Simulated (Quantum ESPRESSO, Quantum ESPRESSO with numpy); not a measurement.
## GaN: strain of the first free axis against imposed strain, fitted and tested on a withheld row

The database entry behind the starting cell differs from later determinations by our own check (about 0.3 % short, ideal inner coordinate), so it need not match the best structure at ambient conditions.

System: GaN, 2 Ga and 2 N in the cell. From the study “GaN under biaxial strain, [001] free”.

Method: DFT PBE, scalar-relativistic, plane waves, PseudoDojo norm-conserving pseudopotentials, table sr-pbe-0.4.1-standard (Quantum ESPRESSO 7.5). Settings shared by all rows: cutoff 84 Ry, 9×9×4 k-mesh. Under compression the gap changes by +40 meV for each per cent of compression (line through 5 points, worst residual 4 meV). Under tension the gap changes by -125 meV for each per cent of tension (line through 5 points, worst residual 14 meV). Semilocal functionals usually give gaps that are too small, and light masses that are too light along with them. Spin–orbit coupling is left out, which can shift and split bands of the heavier elements.

In-plane strain imposed, axis [001] free.

The table, with one value held back:

```csv
imposed strain,strain of the first free axis
-0.02,0.00935
-0.015,0.00700
-0.01,0.00467
-0.005,0.00236
0,0.00006
0.005,-0.00221
0.01,?
0.015,-0.00673
0.02,-0.00899
```

Fit the rows given and predict the strain of the first free axis at imposed strain = 0.01.

**Law.** Within linear elasticity a free axis answers in proportion to the imposed strain x; a constant takes up the residual stress of the start and a quadratic term the anharmonic part. In symbols, η = c0 + c1 x + c2 x².

**Fit.** Least squares on 8 rows gives c0 = 6.4930e-5, c1 = -0.458113 and c2 = 0.292452.

```csv
imposed strain,computed,fit,computed − fit
-0.02,0.00935,0.009344,0.000006
-0.015,0.00700,0.007002,-0.000002
-0.01,0.00467,0.004675,-0.000005
-0.005,0.00236,0.002363,-0.000003
0,0.00006,0.000065,-0.000005
0.005,-0.00221,-0.002218,0.000008
0.015,-0.00673,-0.006741,0.000011
0.02,-0.00899,-0.008980,-0.000010
```

The ratio is c1 = -0.458.

**Prediction.** At imposed strain = 0.01 the law predicts -0.004487. The computed value is -0.00448, within one unit of its last digit of the prediction. The row lies between fitted rows, so this is an interpolation. The miss is of the size of the rounding of the printed values.

Wall times in the study that this comes from, which may hold more runs than are used here (Quantum ESPRESSO's pw.x, PBE, GaN, 4 atoms, cutoff 84 Ry), all on 4 MPI ranks of Arm Neoverse V1, shared host:

| run | k-mesh | dense mesh | runs | wall time |
| --- | --- | --- | --- | --- |
| SCF | 6×6×4 | – | 1 | 9.6 s |
| cell relaxation | 9×9×4 | – | 1 | 99 s |
| SCF | 9×9×4 | – | 1 | 23 s |
| relaxation of atoms | 9×9×4 | – | 20 | 18 to 56 s each |
| states at fixed density | 18×18×8 | 18×18×8 | 9 | 43 to 47 s each |
| bands at fixed density | – | – | 18 | 18 to 29 s each |

Each time is that of one step. Some steps read the files of earlier runs, which need not all be listed here.

[Launcher and loader lines and one remark on files are left out of these logs.]

[Logs are printed without paths, hosts, clocks, repeated set-up lines and the standing remarks that a program may print on its own settings, such as how far it seeks lower states.]

[Hosts, paths, dates, database ids (printed as entryN), source tags and the programs' standing remarks are cut or masked in the printed files.]
